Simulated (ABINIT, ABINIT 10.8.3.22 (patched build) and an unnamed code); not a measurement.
**AlAs (F-43m): Bethe-Salpeter spectra with ABINIT**

Wanted: excitons and ε₂ of AlAs (F-43m), with cost.

Main program and level: ABINIT 10.8.3.22 (patched build) and the unnamed code; LDA and many-body steps on it, plane waves.

This is a report of a sequence of runs, with most program output left out.

**1. The starting structure**

It takes space group F-43m (No. 216, cubic). Conventional cell: a = 5.661 Å, b = 5.661 Å, c = 5.661 Å, α = 90.00°, β = 90.00°, γ = 90.00°. Nearest to Al lie 4 As at 2.45 Å. Nearest to As lie 4 Al at 2.45 Å. Farther neighbours are not listed.

The cell and positions come from the Crystallography Open Database and are kept as given unless a step says otherwise.

**2. Empty states on the mesh, 4×4×4 mesh, 35 bands**

This step: ABINIT 10.8.3.22 (patched build); DFT, LDA, plane waves, norm-conserving pseudopotentials.

The sums over transitions need many empty states on a uniform mesh; this step solves for them.

Contents of run.abi:

```
acell 3*1.0 Angstrom
rprim 
  0.000000000000 2.830400000000 2.830400000000
  2.830400000000 0.000000000000 2.830400000000
  2.830400000000 2.830400000000 -0.000000000000
ntypat 2
znucl 13 33
natom 2
typat 1 2
xred 
  0.000000000000 0.000000000000 0.000000000000
  0.250000000000 0.250000000000 0.250000000000
pp_dirpath "pseudos"
pseudos "Al.upf, As.upf"
ecut 34
ngkpt 4 4 4
nshiftk 1
shiftk 0 0 0
kptopt 1
chksymbreak 0
iscf -2
irdden 1
istwfk *1
nband 35
nbdbuf 4
tolwfr 1e-09
nstep 60
prtvol 0
indata_prefix "in"
outdata_prefix "out"
tmpdata_prefix "tmp"
```

Run with:

```bash
$ abinit run.abi > log
```

This step gave:

```yaml
gap: 1.351 eV
k_of_the_valence_top: 0, 0, 0
k_of_the_conduction_bottom: 0.5, 0.5, 0
least_direct_gap: 1.835 eV
k_points_computed: 8
lowest_point_of_the_top_converged_band_above_the_valence_top: 26.70 eV
```

On this mesh the gap is 1.351 eV.

The density comes from a self-consistent run that is not shown.

**3. Screening, 4×4×4 mesh, 31 bands, screening to 98 eV**

The RPA dielectric matrix is built and inverted for each q.

This step: RPA screening on LDA, plane waves, norm-conserving pseudopotentials.

run.abi, as its differences from that of step 2:

```diff
@@ -20,10 +20,11 @@
 chksymbreak 0
-iscf -2
-irdden 1
 istwfk *1
-nband 35
-nbdbuf 4
-tolwfr 1e-09
-nstep 60
-prtvol 0
+occopt 1
+irdwfk 1
+optdriver 3
+nband 31
+ecuteps 3.6
+inclvkb 2
+awtr 1
+symchi 1
 indata_prefix "in"
```

Run with:

```bash
$ abinit run.abi > log
```

This step gave:

| Property | Result |
| --- | --- |
| ε∞ with local fields, on this mesh, along the program's q direction | 15.61 |
| the same without local fields | 17.53 |
| plasma frequency | 23.39 eV |
| plane waves in the screening matrix | 113 |

Local fields lower ε∞ by 11 %. On a Γ-centred mesh this coarse the value itself is usually too large, while a short band sum pulls it down.

**4. Self-energy, 4×4×4 mesh, 31 bands, screening to 98 eV**

The self-energy is evaluated for the states that the input lists, and the levels follow from it, in one-shot runs by the linearised quasiparticle equation.

This step: G0W0 on LDA, plane waves, norm-conserving pseudopotentials.

run.abi, as its differences from that of step 3:

```diff
@@ -23,8 +23,17 @@
 irdwfk 1
-optdriver 3
+optdriver 4
 nband 31
+gwcalctyp 0
+ecutsigx 34
+symsigma 1
+nkptgw 2
+kptgw 
+  0.0000000000 0.0000000000 0.0000000000
+  0.5000000000 0.5000000000 0.0000000000
+bdgw 
+  7 13
+  8 11
 ecuteps 3.6
-inclvkb 2
-awtr 1
-symchi 1
+irdscr 1
+ppmodel 1
 indata_prefix "in"
```

Run with:

```bash
$ abinit run.abi > log
```

Numbers from this step:

```yaml
g0w0_gap_on_the_points_computed: 2.182 eV
starting_gap_on_the_mesh: 1.351 eV
k_of_the_valence_top: 0, 0, 0
k_of_the_conduction_bottom: 0.5, 0.5, 0
least_direct_g0w0_gap_on_the_computed_points: 2.868 eV
```

The gap on the mesh goes from 1.35 eV to 2.18 eV, a correction of +0.83 eV.

The gap opens by 0.831 eV; the next steps shift the empty bands rigidly by 0.831 eV. The least direct G0W0 gap is 2.868 eV, so this shift leaves the direct transitions −0.20 eV off.

**5. Excitons**

Optical absorption needs the electron-hole interaction, solved here in a basis of vertical transitions on the mesh.

This step: Bethe-Salpeter equation on LDA with a scissors shift, plane waves, norm-conserving pseudopotentials.

run.abi, as its differences from that of step 4:

```diff
@@ -23,17 +23,17 @@
 irdwfk 1
-optdriver 4
-nband 31
-gwcalctyp 0
-ecutsigx 34
-symsigma 1
-nkptgw 2
-kptgw 
-  0.0000000000 0.0000000000 0.0000000000
-  0.5000000000 0.5000000000 0.0000000000
-bdgw 
-  7 13
-  8 11
+optdriver 99
+bs_calctype 1
+mbpt_sciss 0.831 eV
+bs_loband 7
+nband 13
+bs_exchange_term 1
+bs_coulomb_term 11
+bs_coupling 0
+bs_algorithm 1
+bs_freq_mesh 0 9 0.05 eV
+zcut 0.15 eV
 ecuteps 3.6
+ecutwfn 17
+inclvkb 2
 irdscr 1
-ppmodel 1
 indata_prefix "in"
```

Run with:

```bash
$ abinit run.abi > log
```

This step gave:

```
direct gap of the transition levels                            : 2.666 eV
transitions in the window                                      : 768
first strong exciton (over a fiftieth of the strongest listed) : 2.491 eV
lowest state                                                   : 2.491 eV
binding of the lowest state below the direct gap               : 0.1753 eV
Coulomb term of one mesh cell                                  : 0.1837 eV
```

The binding is 0.95 times the screened Coulomb term of one mesh cell (0.18 eV), so it is not shown settled.

The lowest state lies at 2.491 eV, 0.175 eV under the direct gap.

Lines within 3 meV are set at the lowest of them, and the highest group, which the list may cut short, is left out. Lines of the exciton spectrum (strongest = 100):

| position (eV) | lines merged | oscillator strength, relative |
| --- | --- | --- |
| 2.490 | 3 | 80 |
| 3.429 | 1 | 68 |
| 3.440 | 2 | 100 |
| 3.459 | 1 | 0.1 |
| 3.466 | 2 | 3.3 |
| 3.492 | 2 | 15 |
| 3.592 | 2 | 30 |
| 3.620 | 1 | 11 |

The ε₂ has structure finer than the step of the table below, so its rows give means over 0.25 eV, whole bins alone (the curve runs from 0 to 9 eV). Peaks (eV: height): BSE 2.500: 24.5, 3.450: 60.2, 4.750: 45.1, 6.050: 14.1; no electron-hole interaction 2.650: 16.4, 3.750: 48.0, 4.950: 60.0, 6.200: 19.4; Kohn-Sham, no shift 1.850: 16.4, 2.950: 48.0, 4.100: 59.3, 5.400: 19.3.

Mean over the three Cartesian directions of q; broadening 0.15 eV; transition window only. Limits: finite bands, cutoff and mesh; exchange with frozen shells missing; no spin-orbit coupling; coarse k mesh; exciton not shown settled in the k mesh. The ε₂ by photon energy; means over each step:

| photon energy (eV) | BSE | no electron-hole interaction | Kohn-Sham, no shift |
| --- | --- | --- | --- |
| 0.25 | 0.0884 | 0.0613 | 0.141 |
| 0.50 | 0.184 | 0.127 | 0.302 |
| 0.75 | 0.296 | 0.200 | 0.514 |
| 1.00 | 0.438 | 0.289 | 0.848 |
| 1.25 | 0.637 | 0.405 | 1.52 |
| 1.50 | 0.946 | 0.569 | 3.62 |
| 1.75 | 1.51 | 0.830 | 12.1 |
| 2.00 | 2.89 | 1.33 | 9.48 |
| 2.25 | 8.46 | 2.68 | 5.22 |
| 2.50 | 20.4 | 8.71 | 8.70 |
| 2.75 | 9.87 | 12.5 | 28.5 |
| 3.00 | 9.28 | 5.59 | 39.2 |
| 3.25 | 27.1 | 6.74 | 15.2 |
| 3.50 | 51.0 | 19.4 | 14.3 |
| 3.75 | 21.5 | 42.8 | 21.4 |
| 4.00 | 12.4 | 20.6 | 44.8 |
| 4.25 | 17.2 | 13.4 | 46.4 |
| 4.50 | 29.9 | 17.6 | 17.3 |
| 4.75 | 40.9 | 35.5 | 8.30 |
| 5.00 | 22.5 | 53.4 | 10.6 |
| 5.25 | 8.38 | 24.7 | 14.9 |
| 5.50 | 5.97 | 9.45 | 14.8 |
| 5.75 | 8.07 | 9.51 | 5.35 |
| 6.00 | 12.4 | 12.8 | 2.75 |
| 6.25 | 8.13 | 17.2 | 2.05 |
| 6.50 | 3.41 | 7.50 | 2.18 |
| 6.75 | 2.09 | 3.28 | 3.43 |
| 7.00 | 1.64 | 2.21 | 1.99 |
| 7.25 | 1.99 | 1.97 | 1.48 |
| 7.50 | 2.82 | 3.20 | 2.27 |
| 7.75 | 1.59 | 2.57 | 2.95 |
| 8.00 | 1.39 | 1.46 | 2.57 |
| 8.25 | 2.04 | 2.02 | 2.26 |
| 8.50 | 2.78 | 2.66 | 3.43 |
| 8.75 | 2.33 | 2.95 | 2.88 |

**6. Triplet (no exchange term)**

run.abi, as its differences from that of step 5:

```diff
@@ -28,3 +28,3 @@
 nband 13
-bs_exchange_term 1
+bs_exchange_term 0
 bs_coulomb_term 11
@@ -32,3 +32,3 @@
 bs_algorithm 1
-bs_freq_mesh 0 9 0.05 eV
+bs_freq_mesh 0 7 0.05 eV
 zcut 0.15 eV
```

Run with:

```bash
$ abinit run.abi > log
```

The lowest triplet lies at 2.462 eV; without spin-orbit coupling triplets are dark, so no spectrum is read.

**7. Beyond Tamm-Dancoff**

run.abi, as its differences from that of step 6:

```diff
@@ -28,5 +28,5 @@
 nband 13
-bs_exchange_term 0
+bs_exchange_term 1
 bs_coulomb_term 11
-bs_coupling 0
+bs_coupling 1
 bs_algorithm 1
```

Run with:

```bash
$ abinit run.abi > log
```

Numbers from this step:

```
direct gap of the transition levels              : 2.666 eV
transitions in the window                        : 768
lowest state                                     : 2.49 eV
binding of the lowest state below the direct gap : 0.1758 eV
Coulomb term of one mesh cell                    : 0.1837 eV
```

The binding is 0.96 times the screened Coulomb term of one mesh cell (0.18 eV), so it is not shown settled.

The lowest state lies at 2.490 eV, 0.176 eV under the direct gap.

The ε₂ has structure finer than the step of the table below, so its rows give means over 0.2 eV, whole bins alone (the curve runs from 0 to 6.95 eV). Peaks (eV: height): BSE 2.50: 24.1, 3.45: 58.5, 4.75: 42.5, 6.05: 12.6; no electron-hole interaction 2.65: 16.4, 3.75: 48.0, 4.95: 60.0, 6.20: 19.4; Kohn-Sham, no shift 1.85: 16.4, 2.95: 48.0, 4.10: 59.3, 5.40: 19.3.

Mean over the three Cartesian directions of q; broadening 0.15 eV; transition window only. Limits: finite bands, cutoff and mesh; exchange with frozen shells missing; no spin-orbit coupling; coarse k mesh; exciton not shown settled in the k mesh. ε₂ against photon energy; means over each step:

| photon energy (eV) | BSE | no electron-hole interaction | Kohn-Sham, no shift |
| --- | --- | --- | --- |
| 0.2 | 0.0683 | 0.0488 | 0.111 |
| 0.4 | 0.140 | 0.0996 | 0.233 |
| 0.6 | 0.220 | 0.154 | 0.377 |
| 0.8 | 0.312 | 0.216 | 0.565 |
| 1.0 | 0.426 | 0.289 | 0.842 |
| 1.2 | 0.574 | 0.378 | 1.32 |
| 1.4 | 0.780 | 0.494 | 2.36 |
| 1.6 | 1.10 | 0.655 | 5.71 |
| 1.8 | 1.64 | 0.898 | 14.2 |
| 2.0 | 2.79 | 1.32 | 9.23 |
| 2.2 | 6.14 | 2.21 | 5.19 |
| 2.4 | 17.6 | 4.92 | 6.22 |
| 2.6 | 17.2 | 13.3 | 13.0 |
| 2.8 | 8.22 | 10.6 | 35.0 |
| 3.0 | 8.81 | 5.43 | 40.5 |
| 3.2 | 19.2 | 5.87 | 17.3 |
| 3.4 | 49.6 | 11.2 | 12.9 |
| 3.6 | 38.8 | 30.9 | 15.6 |
| 3.8 | 16.3 | 43.2 | 24.5 |
| 4.0 | 11.6 | 19.7 | 44.8 |
| 4.2 | 15.7 | 12.7 | 52.8 |
| 4.4 | 22.5 | 15.3 | 26.3 |
| 4.6 | 34.7 | 22.3 | 11.2 |
| 4.8 | 38.1 | 40.8 | 8.01 |
| 5.0 | 20.5 | 55.2 | 10.8 |
| 5.2 | 9.02 | 30.2 | 13.1 |
| 5.4 | 5.45 | 12.6 | 18.1 |
| 5.6 | 6.37 | 8.02 | 9.99 |
| 5.8 | 7.90 | 10.4 | 4.41 |
| 6.0 | 11.6 | 12.5 | 2.72 |
| 6.2 | 8.56 | 18.1 | 2.14 |
| 6.4 | 3.88 | 11.5 | 1.90 |
| 6.6 | 2.36 | 4.88 | 2.72 |
| 6.8 | 1.73 | 2.90 | 3.45 |

**8. RPA with local fields (no direct term)**

run.abi, as its differences from that of step 7:

```diff
@@ -29,6 +29,6 @@
 bs_exchange_term 1
-bs_coulomb_term 11
-bs_coupling 1
-bs_algorithm 1
-bs_freq_mesh 0 7 0.05 eV
+bs_coulomb_term 0
+bs_coupling 0
+bs_algorithm 2
+bs_freq_mesh 0 9 0.05 eV
 zcut 0.15 eV
@@ -38,2 +38,4 @@
 irdscr 1
+bs_haydock_niter 300
+bs_haydock_tol -0.02 0
 indata_prefix "in"
```

Run with:

```bash
$ abinit run.abi > log
```

This step gave:

```yaml
direct_gap_of_the_transition_levels: 2.666 eV
transitions_in_the_window: 768
```

**9. Dielectric constant by perturbation theory**

This step: unnamed code; DFT, LDA, linear response to an electric field, plane waves, PAW.

The response to a uniform field gives ε∞, a yardstick for the screening that GW builds on its mesh.

Contents of input.yaml:

```yaml
crystal:
  lattice:
    - [0.0, 2.8304, 2.8304]
    - [2.8304, 0.0, 2.8304]
    - [2.8304, 2.8304, 0.0]
  atoms:
    - { symbol: Al, position: [0.0, 0.0, 0.0] }
    - { symbol: As, position: [0.25, 0.25, 0.25] }
kpoints:
  mp_grid: { grid: [6, 6, 6] }
hamiltonian:
  xc: lda
scf:
  occupations: { method: fixed }
dielectric: {}
```

Run with:

```bash
$ dft run input.yaml --threads 1 --pin off --max-ram 1382MiB --backend cpu --events-out ev --progress --plain --runs-dir out
```

The job ended after 21 s (1 thread; peak memory 0.41 GiB).

The field response gives a mean ε∞ of 9.55, which the model screening below takes as its input.

**10. Model screening**

This step: ABINIT 10.8.3.22 (patched build); Bethe-Salpeter equation on LDA with a scissors shift, plane waves, norm-conserving pseudopotentials.

run.abi, as its differences from that of step 8:

```diff
@@ -29,3 +29,3 @@
 bs_exchange_term 1
-bs_coulomb_term 0
+bs_coulomb_term 21
 bs_coupling 0
@@ -37,3 +37,4 @@
 inclvkb 2
-irdscr 1
+mdf_epsinf 9.55
+irdden 1
 bs_haydock_niter 300
```

Run with:

```bash
$ abinit run.abi > log
```

Numbers from this step:

```
direct gap of the transition levels : 2.666 eV
transitions in the window           : 768
Coulomb term of one mesh cell       : 0.3003 eV
```

The ε₂ has structure finer than the step of the table below, so its rows give means over 0.25 eV, whole bins alone (the curve runs from 0 to 9 eV). Peaks (eV: height): BSE 2.400: 20.9, 3.400: 55.9, 4.650: 49.6, 5.950: 15.7; no electron-hole interaction 2.650: 16.4, 3.750: 48.0, 4.950: 60.0, 6.200: 19.4; Kohn-Sham, no shift 1.850: 16.4, 2.950: 48.0, 4.100: 59.3, 5.400: 19.3.

Mean over the three Cartesian directions of q; broadening 0.15 eV; transition window only. Limits: finite bands, cutoff and mesh; exchange with frozen shells missing; no spin-orbit coupling; coarse k mesh; exciton not shown settled in the k mesh. The ε₂ by photon energy; means over each step:

| photon energy (eV) | BSE | no electron-hole interaction | Kohn-Sham, no shift |
| --- | --- | --- | --- |
| 0.25 | 0.0900 | 0.0613 | 0.141 |
| 0.50 | 0.188 | 0.127 | 0.302 |
| 0.75 | 0.303 | 0.200 | 0.514 |
| 1.00 | 0.452 | 0.289 | 0.848 |
| 1.25 | 0.665 | 0.405 | 1.52 |
| 1.50 | 1.01 | 0.569 | 3.62 |
| 1.75 | 1.71 | 0.830 | 12.1 |
| 2.00 | 3.71 | 1.33 | 9.48 |
| 2.25 | 12.7 | 2.68 | 5.22 |
| 2.50 | 14.5 | 8.71 | 8.70 |
| 2.75 | 6.93 | 12.5 | 28.5 |
| 3.00 | 10.6 | 5.59 | 39.2 |
| 3.25 | 35.6 | 6.74 | 15.2 |
| 3.50 | 43.6 | 19.4 | 14.3 |
| 3.75 | 16.0 | 42.8 | 21.4 |
| 4.00 | 13.7 | 20.6 | 44.8 |
| 4.25 | 19.1 | 13.4 | 46.4 |
| 4.50 | 36.7 | 17.6 | 17.3 |
| 4.75 | 40.3 | 35.5 | 8.30 |
| 5.00 | 16.5 | 53.4 | 10.6 |
| 5.25 | 7.00 | 24.7 | 14.9 |
| 5.50 | 7.49 | 9.45 | 14.8 |
| 5.75 | 9.63 | 9.51 | 5.35 |
| 6.00 | 14.1 | 12.8 | 2.75 |
| 6.25 | 6.46 | 17.2 | 2.05 |
| 6.50 | 3.06 | 7.50 | 2.18 |
| 6.75 | 2.09 | 3.28 | 3.43 |
| 7.00 | 1.77 | 2.21 | 1.99 |
| 7.25 | 2.78 | 1.97 | 1.48 |
| 7.50 | 2.38 | 3.20 | 2.27 |
| 7.75 | 1.35 | 2.57 | 2.95 |
| 8.00 | 1.70 | 1.46 | 2.57 |
| 8.25 | 2.34 | 2.02 | 2.26 |
| 8.50 | 2.85 | 2.66 | 3.43 |
| 8.75 | 2.18 | 2.95 | 2.88 |

**11. Empty states on the mesh, 4×4×4 mesh, 23 bands**

This step: DFT, LDA, plane waves, norm-conserving pseudopotentials.

Contents of run.abi:

```
acell 3*1.0 Angstrom
rprim 
  0.000000000000 2.830400000000 2.830400000000
  2.830400000000 0.000000000000 2.830400000000
  2.830400000000 2.830400000000 -0.000000000000
ntypat 2
znucl 13 33
natom 2
typat 1 2
xred 
  0.000000000000 0.000000000000 0.000000000000
  0.250000000000 0.250000000000 0.250000000000
pp_dirpath "pseudos"
pseudos "Al.upf, As.upf"
ecut 34
ngkpt 4 4 4
nshiftk 1
shiftk 0.11 0.21 0.31
kptopt 3
chksymbreak 0
iscf -2
irdden 1
istwfk *1
nband 23
nbdbuf 4
tolwfr 1e-09
nstep 60
prtvol 0
indata_prefix "in"
outdata_prefix "out"
tmpdata_prefix "tmp"
```

Run with:

```bash
$ abinit run.abi > log
```

This step gave:

| Property | Result |
| --- | --- |
| gap | 1.510 eV |
| k of the valence top | 0.0275, 0.0525, 0.0775 |
| k of the conduction bottom | 0.0275, -0.4475, -0.4225 |
| least direct gap | 2.331 eV |
| k points computed | 64 |
| lowest point of the top converged band, above the valence top | 11.94 eV |

On this mesh the gap is 1.510 eV.

**12. Shifted k mesh (4×4×4)**

This step: Bethe-Salpeter equation on LDA with a scissors shift, plane waves, norm-conserving pseudopotentials.

run.abi, as its differences from that of step 11:

```diff
@@ -20,10 +20,23 @@
 chksymbreak 0
-iscf -2
+istwfk *1
+occopt 1
+irdwfk 1
+optdriver 99
+bs_calctype 1
+mbpt_sciss 0.831 eV
+bs_loband 7
+nband 13
+bs_exchange_term 1
+bs_coulomb_term 21
+bs_coupling 0
+bs_algorithm 2
+bs_freq_mesh 0 9 0.05 eV
+zcut 0.15 eV
+ecuteps 3
+ecutwfn 17
+inclvkb 2
+mdf_epsinf 9.55
 irdden 1
-istwfk *1
-nband 23
-nbdbuf 4
-tolwfr 1e-09
-nstep 60
-prtvol 0
+bs_haydock_niter 300
+bs_haydock_tol -0.02 0
 indata_prefix "in"
```

Run with:

```bash
$ abinit run.abi > log
```

Numbers from this step:

* direct gap of the transition levels: 3.162 eV
* transitions in the window: 768
* Coulomb term of one mesh cell: 0.3003 eV

**13. Empty states on the mesh, 6×6×6 mesh, 23 bands**

This step: DFT, LDA, plane waves, norm-conserving pseudopotentials.

Contents of run.abi:

```
acell 3*1.0 Angstrom
rprim 
  0.000000000000 2.830400000000 2.830400000000
  2.830400000000 0.000000000000 2.830400000000
  2.830400000000 2.830400000000 -0.000000000000
ntypat 2
znucl 13 33
natom 2
typat 1 2
xred 
  0.000000000000 0.000000000000 0.000000000000
  0.250000000000 0.250000000000 0.250000000000
pp_dirpath "pseudos"
pseudos "Al.upf, As.upf"
ecut 34
ngkpt 6 6 6
nshiftk 1
shiftk 0.11 0.21 0.31
kptopt 3
chksymbreak 0
iscf -2
irdden 1
istwfk *1
nband 23
nbdbuf 4
tolwfr 1e-09
nstep 60
prtvol 0
indata_prefix "in"
outdata_prefix "out"
tmpdata_prefix "tmp"
```

Run with:

```bash
$ abinit run.abi > log
```

This step gave:

| Item | Value |
| --- | --- |
| gap | 1.422 eV |
| k of the valence top | 0.0183, 0.035, 0.0517 |
| k of the conduction bottom | 0.0183, -0.465, -0.4483 |
| least direct gap | 2.085 eV |
| k points computed | 216 |
| lowest point of the top converged band, above the valence top | 11.64 eV |

On this mesh the gap is 1.422 eV.

**14. Denser, shifted k mesh (6×6×6)**

This step: Bethe-Salpeter equation on LDA with a scissors shift, plane waves, norm-conserving pseudopotentials.

run.abi, as its differences from that of step 13:

```diff
@@ -20,10 +20,23 @@
 chksymbreak 0
-iscf -2
+istwfk *1
+occopt 1
+irdwfk 1
+optdriver 99
+bs_calctype 1
+mbpt_sciss 0.831 eV
+bs_loband 7
+nband 13
+bs_exchange_term 1
+bs_coulomb_term 21
+bs_coupling 0
+bs_algorithm 2
+bs_freq_mesh 0 9 0.05 eV
+zcut 0.15 eV
+ecuteps 3
+ecutwfn 17
+inclvkb 2
+mdf_epsinf 9.55
 irdden 1
-istwfk *1
-nband 23
-nbdbuf 4
-tolwfr 1e-09
-nstep 60
-prtvol 0
+bs_haydock_niter 300
+bs_haydock_tol -0.02 0
 indata_prefix "in"
```

Run with:

```bash
$ abinit run.abi > log
```

Numbers from this step:

```yaml
direct_gap_of_the_transition_levels: 2.917 eV
transitions_in_the_window: 2592
coulomb_term_of_one_mesh_cell: 0.2002 eV
```

(Continued in part 2 of 2.)

[Paths, hosts, dates, memory and timing lines, banners, echoed tables and standing remarks are left out of the program output.]

[Logs are printed without paths, hosts, clocks, repeated set-up lines and the standing remarks that a program may print on its own settings, such as how far it seeks lower states.]

[Runs of the session that timed out or met a known fault of the program may be left out.]

[Hosts, paths, dates, database ids (printed as entryN), source tags and the programs' standing remarks are cut or masked in the printed files.]

[G0W0 gaps are taken among the corrected bands and points alone; a level outside them can change the order at an edge.]

[Where the unnamed code stands beside ABINIT at settings called matched, ABINIT's density can come from a denser mesh and the files from another edition; pairs whose starting gaps differed by over 0.03 eV were left out, so agreement reads better than it is.]
